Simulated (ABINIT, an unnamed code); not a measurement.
# A GW chain in ABINIT: BaSnF6 (R-3), part 2 of 3

Aim: the G0W0 gap of BaSnF6 (R-3) on PBEsol, step by step.

ABINIT 10.8.3; PBEsol and many-body steps on it, plane waves. Known limits of the many-body steps: not at the basis limit; exchange with frozen shells missing; no spin-orbit coupling; coarse k mesh.

So far. Step 2 (Ground state): The gap is indirect, with the least direct gap 0.012 eV higher.

## Step 3: Bands along the symmetry lines

Level of this step: DFT, PBEsol, plane waves, norm-conserving pseudopotentials (ABINIT).

Levels along a band path, at the cheap level, show where the edges lie and whether the meshes to come will hold them.

File run.abi:

```
acell 3*1.0 Angstrom
rprim 
  3.701286472037 2.136938740979 2.468737320700
  -3.701286472037 2.136938740979 2.468737320700
  0.000000000000 -4.273877481957 2.468737320700
ntypat 3
znucl 56 50 9
natom 8
typat 1 2 3 3 3 3 3 3
xred 
  0.000000000000 0.000000000000 0.000000000000
  0.500000000000 0.500000000000 0.500000000000
  0.270237980000 0.163880790000 0.569378450000
  0.569378450000 0.270237980000 0.163880790000
  0.836119210000 0.430621550000 0.729762020000
  0.430621550000 0.729762020000 0.836119210000
  0.729762020000 0.836119210000 0.430621550000
  0.163880790000 0.569378450000 0.270237980000
pp_dirpath "pseudos"
pseudos "Ba.upf, Sn.upf, F.upf"
ecut 36
iscf -2
irdden 1
kptopt 0
nkpt 22
kpt 
  0.00000000 0.00000000 0.00000000
  0.12500000 0.00000000 0.00000000
  0.25000000 0.00000000 0.00000000
  0.37500000 0.00000000 0.00000000
  0.50000000 0.00000000 0.00000000
  0.50000000 -0.12500000 0.12500000
  0.50000000 -0.25000000 0.25000000
  0.50000000 -0.37500000 0.37500000
  0.50000000 -0.50000000 0.50000000
  0.47227686 -0.52772314 0.47227686
  0.44455371 -0.55544628 0.44455371
  0.41683057 -0.58316943 0.41683057
  0.38910743 -0.61089257 0.38910743
  0.38910743 0.38910743 0.38910743
  0.29183057 0.29183057 0.29183057
  0.19455371 0.19455371 0.19455371
  0.09727686 0.09727686 0.09727686
  0.00000000 0.00000000 0.00000000
  0.12500000 -0.12500000 0.00000000
  0.25000000 -0.25000000 0.00000000
  0.37500000 -0.37500000 0.00000000
  0.50000000 -0.50000000 0.00000000
istwfk *1
nband 40
nbdbuf 2
tolwfr 1e-08
nstep 40
prtwf 0
prtvol 0
indata_prefix "in"
outdata_prefix "out"
tmpdata_prefix "tmp"
```

Launch:

```
OMP_NUM_THREADS=1 mpirun -n 4 abinit run.abi > log
```

Numbers of over 12 decimals in the logs are rounded to 6 here.

The log of the run:

```text
.Version 10.8.3 of ABINIT. v10.8.2 released Aug 2026.

 Symmetries : space group R-3 (#148); Bravais hR (rhombohedral)
[... echo of the input left out ...]
== DATASET  1 ==================================================================
-   mpi_nproc: 4, omp_nthreads: 1 (-1 if OMP is not activated)

--- !DatasetInfo
iteration_state: {dtset: 1, }
dimensions: {natom: 8, nkpt: 22, mband: 40, nsppol: 1, nspinor: 1, nspden: 1, mpw: 8189, }
cutoff_energies: {ecut:  36.0, pawecutdg:  -1.0, }
electrons: {nelect:   6.60000000E+01, charge:   0.00000000E+00, occopt:   1.00000000E+00, tsmear:   1.00000000E-02, }

 Real(R)+Recip(G) space primitive vectors, cartesian coordinates (Bohr,Bohr^-1):
 R(1)=  6.9944177  4.0382290  4.6652374  G(1)=  0.0714856  0.0412722  0.0714505
 R(2)= -6.9944177  4.0382290  4.6652374  G(2)= -0.0714856  0.0412722  0.0714505
 R(3)=  0.0000000 -8.0764579  4.6652374  G(3)=  0.0000000 -0.0825444  0.0714505
 Unit cell volume ucvol=  7.9061947E+02 bohr^3
 Angles (23,13,12)=  9.71647875E+01  9.71647875E+01  9.71647875E+01 degrees

 getcut: wavevector=  0.0000  0.0000  0.0000  ngfft=  54  54  54
         ecut(hartree)=     36.000   => boxcut(ratio)=   2.14402

--- Pseudopotential description ------------------------------------------------
- Ba Generated using ONCVPSP code by D. R. Hamann
- 56.00000  10.00000  180301                  znucl, zion, pspdat
12 -116133 2 -1 1936                          pspcod,pspxc,lmax,lloc,mmax
     nproj     2     2     2
  pspatm : epsatm=   26.37418133
         --- l  ekb(1:nproj) -->
             0    6.652372    0.677024
             1    5.027722    0.408462
             2    2.543237    0.416854
 pspatm: atomic psp has been read  and splines computed

- Sn Generated using ONCVPSP code by D. R. Hamann
- 50.00000  14.00000  180301                  znucl, zion, pspdat
12 -116133 2 -1 1628                          pspcod,pspxc,lmax,lloc,mmax
     nproj     2     2     2
  pspatm : epsatm=   32.44585810
         --- l  ekb(1:nproj) -->
[...]
pspatm: atomic psp has been read  and splines computed

- F Generated using ONCVPSP code by D. R. Hamann
-  9.00000   7.00000  180301                  znucl, zion, pspdat
12 -116133 2 -1 832                           pspcod,pspxc,lmax,lloc,mmax
     nproj     2     2     1
  pspatm : epsatm=    4.89824381
         --- l  ekb(1:nproj) -->
[...]
2   -2.394754
 pspatm: atomic psp has been read  and splines computed

--------------------------------------------------------------------------------

================================================================================
 prteigrs : about to open file out_EIG
 Non-SCF case, kpt    1 (  0.00000  0.00000  0.00000), residuals and eigenvalues=
  5.60E-09  3.29E-09  9.34E-09  9.65E-09  5.40E-09  2.54E-09  3.40E-09  6.95E-09
[...]
Non-SCF case, kpt   22 (  0.50000 -0.50000  0.00000), residuals and eigenvalues=
[...]
-2.1677E-02 -2.0734E-02 -1.1614E-02 -8.6337E-03 -8.0380E-03 -7.1801E-03
  2.5231E-03  4.7341E-03  1.0024E-02  2.4661E-01  3.4589E-01  3.6640E-01
[...]
--- !ResultsGS
iteration_state: {dtset: 1, }
comment   : Summary of ground state results
lattice_vectors:
- [  6.9944177,   4.0382290,   4.6652374, ]
- [ -6.9944177,   4.0382290,   4.6652374, ]
- [  0.0000000,  -8.0764579,   4.6652374, ]
lattice_lengths: [   9.32704,    9.32704,    9.32704, ]
lattice_angles: [ 97.165,  97.165,  97.165, ] # degrees, (23, 13, 12)
lattice_volume:   7.9061947E+02
convergence: {deltae:  0.000E+00, res2:  0.000E+00, residm:  9.997E-09, diffor:  0.000E+00, }
etotal    :  -2.54462759E+02
entropy   :   0.00000000E+00
fermie    :   1.18866579E-02
cartesian_stress_tensor: null
pressure_GPa: null
xred      :
- [  0.0000E+00,   0.0000E+00,   0.0000E+00, Ba]
- [  5.0000E-01,   5.0000E-01,   5.0000E-01, Sn]
- [  2.7024E-01,   1.6388E-01,   5.6938E-01,  F]
- [  5.6938E-01,   2.7024E-01,   1.6388E-01,  F]
- [  8.3612E-01,   4.3062E-01,   7.2976E-01,  F]
- [  4.3062E-01,   7.2976E-01,   8.3612E-01,  F]
- [  7.2976E-01,   8.3612E-01,   4.3062E-01,  F]
- [  1.6388E-01,   5.6938E-01,   2.7024E-01,  F]
cartesian_forces: null
force_length_stats: {min: null, max: null, mean: null, }

 Integrated electronic density in atomic spheres:
 ------------------------------------------------
 Atom  Sphere_radius  Integrated_density
[...]
================================================================================

 ----iterations are completed or convergence reached----

 Mean square residual over all n,k,spin=   57.790E-10; max=  99.973E-10
 reduced coordinates (array xred) for    8 atoms
[...]
0.729762020000      0.836119210000      0.430621550000
       0.163880790000      0.569378450000      0.270237980000

 cartesian coordinates (angstrom) at end:
[...]
7     -0.393658     1.505769     4.928841
    8     -1.500863     0.411966     2.477371
 length scales=  1.889726125908  1.889726125908  1.889726125908 bohr
              =  1.000000000000  1.000000000000  1.000000000000 angstroms
 prteigrs : about to open file out_EIG
 Eigenvalues (hartree) for nkpt=  22  k points:
 kpt#   1, nband= 40, wtk=  1.00000, kpt=  0.0000  0.0000  0.0000 (reduced coord)
[...]
kpt#   2, nband= 40, wtk=  1.00000, kpt=  0.1250  0.0000  0.0000 (reduced coord)
[...]
kpt#   3, nband= 40, wtk=  1.00000, kpt=  0.2500  0.0000  0.0000 (reduced coord)
[...]
kpt#  21, nband= 40, wtk=  1.00000, kpt=  0.3750 -0.3750  0.0000 (reduced coord)
[...]
kpt#  22, nband= 40, wtk=  1.00000, kpt=  0.5000 -0.5000  0.0000 (reduced coord)
[...]
-0.02168   -0.02073   -0.01161   -0.00863   -0.00804   -0.00718    0.00252    0.00473
   0.01002    0.24661    0.34589    0.36640    0.38548    0.38998    0.39607    0.41060

== END DATASET(S) ==============================================================
================================================================================

 -outvars: echo values of variables after computation  --------
            nband          40
             nkpt          22
          spgroup         148
 [... the other variables as echoed above ...]

 Calculation completed.
```

This step gave:

- gap: 5.296 eV
- k of the valence top: 0.5, 0, 0
- k of the conduction bottom: 0, 0, 0
- least direct gap: 5.308 eV

The gap is 5.296 eV, as in the run before at this level.

Electronic bands along the path, in eV, zero at the top of the highest filled band:

```csv
point,band 30,band 31,band 32,band 33,band 34,band 35,band 36,band 37
Γ,-0.59,-0.08,-0.08,-0.01,5.30,9.79,9.79,10.39
halfway,-0.48,-0.23,-0.10,0.00,5.83,9.41,9.63,9.79
L,-0.44,-0.21,-0.14,0.00,6.42,8.85,9.31,9.46
halfway,-0.37,-0.26,-0.21,-0.09,6.44,9.07,9.34,9.45
T,-0.46,-0.19,-0.07,-0.07,6.71,8.88,9.04,9.04
halfway,-0.48,-0.16,-0.07,-0.07,6.70,8.98,9.08,9.08
P0,-0.53,-0.11,-0.07,-0.07,6.67,9.20,9.20,9.29
jump to P2,-0.53,-0.11,-0.07,-0.07,6.67,9.20,9.20,9.29
halfway,-0.48,-0.06,-0.06,-0.04,6.21,9.44,9.44,9.99
Γ,-0.59,-0.08,-0.08,-0.01,5.30,9.79,9.79,10.39
halfway,-0.44,-0.39,-0.10,-0.04,6.03,9.47,9.68,9.93
F,-0.52,-0.26,-0.19,-0.05,6.39,9.09,9.65,10.17
```

## Step 4: Empty states on the mesh, 2×2×2 mesh, 98 bands

The sums over transitions need many empty states on a uniform mesh; this step solves for them.

File run.abi:

```
acell 3*1.0 Angstrom
rprim 
  3.701286472037 2.136938740979 2.468737320700
  -3.701286472037 2.136938740979 2.468737320700
  0.000000000000 -4.273877481957 2.468737320700
ntypat 3
znucl 56 50 9
natom 8
typat 1 2 3 3 3 3 3 3
xred 
  0.000000000000 0.000000000000 0.000000000000
  0.500000000000 0.500000000000 0.500000000000
  0.270237980000 0.163880790000 0.569378450000
  0.569378450000 0.270237980000 0.163880790000
  0.836119210000 0.430621550000 0.729762020000
  0.430621550000 0.729762020000 0.836119210000
  0.729762020000 0.836119210000 0.430621550000
  0.163880790000 0.569378450000 0.270237980000
pp_dirpath "pseudos"
pseudos "Ba.upf, Sn.upf, F.upf"
ecut 36
ngkpt 2 2 2
nshiftk 1
shiftk 0 0 0
kptopt 1
chksymbreak 0
iscf -2
irdden 1
istwfk *1
nband 98
nbdbuf 8
tolwfr 1e-09
nstep 60
prtvol 0
indata_prefix "in"
outdata_prefix "out"
tmpdata_prefix "tmp"
```

The log of the run:

```text
.Version 10.8.3 of ABINIT. v10.8.2 released Aug 2026.

 Symmetries : space group R-3 (#148); Bravais hR (rhombohedral)
[... echo of the input left out ...]
== DATASET  1 ==================================================================
-   mpi_nproc: 4, omp_nthreads: 1 (-1 if OMP is not activated)

--- !DatasetInfo
iteration_state: {dtset: 1, }
dimensions: {natom: 8, nkpt: 4, mband: 98, nsppol: 1, nspinor: 1, nspden: 1, mpw: 8173, }
cutoff_energies: {ecut:  36.0, pawecutdg:  -1.0, }
electrons: {nelect:   6.60000000E+01, charge:   0.00000000E+00, occopt:   1.00000000E+00, tsmear:   1.00000000E-02, }

 Real(R)+Recip(G) space primitive vectors, cartesian coordinates (Bohr,Bohr^-1):
 R(1)=  6.9944177  4.0382290  4.6652374  G(1)=  0.0714856  0.0412722  0.0714505
 R(2)= -6.9944177  4.0382290  4.6652374  G(2)= -0.0714856  0.0412722  0.0714505
 R(3)=  0.0000000 -8.0764579  4.6652374  G(3)=  0.0000000 -0.0825444  0.0714505
 Unit cell volume ucvol=  7.9061947E+02 bohr^3
 Angles (23,13,12)=  9.71647875E+01  9.71647875E+01  9.71647875E+01 degrees

 getcut: wavevector=  0.0000  0.0000  0.0000  ngfft=  54  54  54
         ecut(hartree)=     36.000   => boxcut(ratio)=   2.14402

--- Pseudopotential description ------------------------------------------------
- Ba Generated using ONCVPSP code by D. R. Hamann
- 56.00000  10.00000  180301                  znucl, zion, pspdat
12 -116133 2 -1 1936                          pspcod,pspxc,lmax,lloc,mmax
     nproj     2     2     2
  pspatm : epsatm=   26.37418133
         --- l  ekb(1:nproj) -->
             0    6.652372    0.677024
             1    5.027722    0.408462
             2    2.543237    0.416854
 pspatm: atomic psp has been read  and splines computed

- Sn Generated using ONCVPSP code by D. R. Hamann
- 50.00000  14.00000  180301                  znucl, zion, pspdat
12 -116133 2 -1 1628                          pspcod,pspxc,lmax,lloc,mmax
     nproj     2     2     2
  pspatm : epsatm=   32.44585810
         --- l  ekb(1:nproj) -->
[...]
pspatm: atomic psp has been read  and splines computed

- F Generated using ONCVPSP code by D. R. Hamann
-  9.00000   7.00000  180301                  znucl, zion, pspdat
12 -116133 2 -1 832                           pspcod,pspxc,lmax,lloc,mmax
     nproj     2     2     1
  pspatm : epsatm=    4.89824381
         --- l  ekb(1:nproj) -->
[...]
2   -2.394754
 pspatm: atomic psp has been read  and splines computed

--------------------------------------------------------------------------------

================================================================================
 prteigrs : about to open file out_EIG
 Non-SCF case, kpt    1 (  0.00000  0.00000  0.00000), residuals and eigenvalues=
  5.96E-10  1.68E-10  3.01E-10  6.14E-10  5.80E-10  3.39E-10  4.12E-10  1.37E-10
[...]
4.59E-10  3.29E-10  6.12E-10  3.53E-10  7.72E-10  7.89E-10  1.99E-10  8.63E-10
[...]
3.97E-07  7.59E-06
 -8.3446E-01 -7.4716E-01 -7.4716E-01 -7.3661E-01 -7.1361E-01 -7.1047E-01
 -7.1047E-01 -6.5579E-01 -6.5559E-01 -6.5559E-01 -6.1289E-01 -6.1289E-01
 -2.8776E-01 -2.8760E-01 -2.8760E-01 -1.8541E-01 -9.5856E-02 -8.0332E-02
[...]
1.2393E+00  1.2592E+00  1.2787E+00  1.2787E+00  1.2965E+00  1.3530E+00
  1.3554E+00  1.3554E+00  1.3587E+00  1.3587E+00  1.3648E+00  1.3886E+00
  1.3886E+00  1.4075E+00
 prteigrs : prtvol=0 or 1, do not print more k-points.

--- !ResultsGS
iteration_state: {dtset: 1, }
comment   : Summary of ground state results
lattice_vectors:
- [  6.9944177,   4.0382290,   4.6652374, ]
- [ -6.9944177,   4.0382290,   4.6652374, ]
- [  0.0000000,  -8.0764579,   4.6652374, ]
lattice_lengths: [   9.32704,    9.32704,    9.32704, ]
lattice_angles: [ 97.165,  97.165,  97.165, ] # degrees, (23, 13, 12)
lattice_volume:   7.9061947E+02
convergence: {deltae:  0.000E+00, res2:  0.000E+00, residm:  9.959E-10, diffor:  0.000E+00, }
etotal    :  -2.54462759E+02
entropy   :   0.00000000E+00
fermie    :   1.18866579E-02
cartesian_stress_tensor: null
pressure_GPa: null
xred      :
- [  0.0000E+00,   0.0000E+00,   0.0000E+00, Ba]
- [  5.0000E-01,   5.0000E-01,   5.0000E-01, Sn]
- [  2.7024E-01,   1.6388E-01,   5.6938E-01,  F]
- [  5.6938E-01,   2.7024E-01,   1.6388E-01,  F]
- [  8.3612E-01,   4.3062E-01,   7.2976E-01,  F]
- [  4.3062E-01,   7.2976E-01,   8.3612E-01,  F]
- [  7.2976E-01,   8.3612E-01,   4.3062E-01,  F]
- [  1.6388E-01,   5.6938E-01,   2.7024E-01,  F]
cartesian_forces: null
force_length_stats: {min: null, max: null, mean: null, }

 Integrated electronic density in atomic spheres:
 ------------------------------------------------
 Atom  Sphere_radius  Integrated_density
[...]
================================================================================

 ----iterations are completed or convergence reached----

 Mean square residual over all n,k,spin=   51.131E-11; max=  99.594E-11
 reduced coordinates (array xred) for    8 atoms
[...]
0.729762020000      0.836119210000      0.430621550000
       0.163880790000      0.569378450000      0.270237980000

 cartesian coordinates (angstrom) at end:
    1      0.000000     0.000000     0.000000
    2      0.000000     5e-13     3.703106
    3      0.393658    -1.505769     2.477371
[...]
7     -0.393658     1.505769     4.928841
    8     -1.500863     0.411966     2.477371
 length scales=  1.889726125908  1.889726125908  1.889726125908 bohr
              =  1.000000000000  1.000000000000  1.000000000000 angstroms
 prteigrs : about to open file out_EIG
 Eigenvalues (hartree) for nkpt=   4  k points:
 kpt#   1, nband= 98, wtk=  0.12500, kpt=  0.0000  0.0000  0.0000 (reduced coord)
[...]
1.21449    1.22862    1.22862    1.23931    1.23931    1.25924    1.27867    1.27867
   1.29645    1.35301    1.35545    1.35545    1.35865    1.35865    1.36481    1.38858
   1.38859    1.40748
 prteigrs : prtvol=0 or 1, do not print more k-points.

== END DATASET(S) ==============================================================
================================================================================

 -outvars: echo values of variables after computation  --------
            nband          98
             nkpt           4
          spgroup         148
 [... the other variables as echoed above ...]

 Calculation completed.
```

Numbers from this step:

```
gap                                                           : 5.296 eV
k of the valence top                                          : 0.5, 0, 0
k of the conduction bottom                                    : 0, 0, 0
least direct gap                                              : 5.308 eV
k points computed                                             : 4
lowest point of the top converged band, above the valence top : 35.94 eV
```

On this mesh the gap is 5.296 eV.

## Step 5: Screening, 2×2×2 mesh, 90 bands, screening to 98 eV

The RPA dielectric matrix is built and inverted for each q.

This step: RPA screening on PBEsol, plane waves, norm-conserving pseudopotentials.

run.abi: that of step 4 with these lines changed.

```diff
@@ -26,10 +26,11 @@
 chksymbreak 0
-iscf -2
-irdden 1
 istwfk *1
-nband 98
-nbdbuf 8
-tolwfr 1e-09
-nstep 60
-prtvol 0
+occopt 1
+irdwfk 1
+optdriver 3
+nband 90
+ecuteps 3.6
+inclvkb 2
+awtr 1
+symchi 1
 indata_prefix "in"
```

The log of the run:

```text
.Version 10.8.3 of ABINIT. v10.8.2 released Aug 2026.

 Symmetries : space group R-3 (#148); Bravais hR (rhombohedral)
[... echo of the input left out ...]
== DATASET  1 ==================================================================
-   mpi_nproc: 4, omp_nthreads: 1 (-1 if OMP is not activated)

--- !DatasetInfo
iteration_state: {dtset: 1, }
dimensions: {natom: 8, nkpt: 4, mband: 90, nsppol: 1, nspinor: 1, nspden: 1, mpw: 8173, }
cutoff_energies: {ecut:  36.0, pawecutdg:  -1.0, }
electrons: {nelect:   6.60000000E+01, charge:   0.00000000E+00, occopt:   1.00000000E+00, tsmear:   1.00000000E-02, }

 SCREENING: Calculation of the susceptibility and dielectric matrices

 Based on a program developped by R.W. Godby, V. Olevano, G. Onida, and L. Reining.
 Incorporated in ABINIT by V. Olevano, G.-M. Rignanese, and M. Torrent.
.Using double precision arithmetic ; gwpc =  8

[... cell and pseudopotentials left out ...]
--------------------------------------------------------------------------------

 ==== K-mesh for the wavefunctions ====
 Number of points in the irreducible wedge :     4
[... list of points left out ...]
 Together with  6 symmetry operations and time-reversal symmetry
 yields     8 points in the full Brillouin Zone.

 ==== Q-mesh for the screening function ====
 Number of points in the irreducible wedge :     4
[... list of points left out ...]
 Together with  6 symmetry operations and time-reversal symmetry
 yields     8 points in the full Brillouin Zone.

 setmesh: FFT mesh size selected  =    36x   36x   36
          total number of points  =        46656

 vcoul_init : cutoff-mode = AUXILIARY_FUNCTION
 q-points for optical limit:   1
     1)      0.000010    0.000020    0.000030

- screening: taking advantage of time-reversal symmetry
- Maximum band index for partially occupied states nbvw = 33
- Remaining bands to be divided among processors   nbcw = 57
- Number of bands treated by each node ~14

 Number of electrons calculated from density =   66.0000; Expected =   66.0000
 average of density, n =  0.083479
 r_s =    1.4194
 omega_plasma =   27.8704 [eV]

 calculating chi0 at frequencies [eV] :
  1    0.000000E+00    0.000000E+00
  2    0.000000E+00    2.787044E+01

--------------------------------------------------------------------------------
  q-point number  1        q = ( 0.000000, 0.000000, 0.000000) [r.l.u.]
--------------------------------------------------------------------------------
[... chi0 elements left out ...]
 For q-point:  0.000010 0.000020 0.000030
  dielectric constant =   2.4078
  dielectric constant without local fields =   2.6053

  Average fulfillment of the sum rule on Im[epsilon] for q-point    1 :     32.85  [%]
[... wings left out ...]
  q-point number  2        q = ( 0.500000, 0.000000, 0.000000) [r.l.u.]
--------------------------------------------------------------------------------
[... chi0 elements left out ...]
  Average fulfillment of the sum rule on Im[epsilon] for q-point    2 :     39.97  [%]

 [... 2 further q-points ...]
```

This step gave:

- ε∞ with local fields, on this mesh, along the program's q direction: 2.408
- the same without local fields: 2.605
- plasma frequency: 27.87 eV
- plane waves in the screening matrix: 243

Local fields lower ε∞ by 8 %. On a Γ-centred mesh this coarse the value itself is usually too large, while a short band sum pulls it down.

(Part 2 of 3 ends here.)

[Paths, hosts, dates, memory and timing lines, banners, echoed tables and standing remarks are left out of the program output.]

[Logs are printed without paths, hosts, clocks, repeated set-up lines and the standing remarks that a program may print on its own settings, such as how far it seeks lower states.]

[Runs of the session that timed out or met a known fault of the program may be left out.]

[Hosts, paths, dates, database ids (printed as entryN), source tags and the programs' standing remarks are cut or masked in the printed files.]

[G0W0 gaps are taken among the corrected bands and points alone; a level outside them can change the order at an edge.]

[Where the unnamed code stands beside ABINIT at settings called matched, ABINIT's density can come from a denser mesh and the files from another edition; pairs whose starting gaps differed by over 0.03 eV were left out, so agreement reads better than it is.]
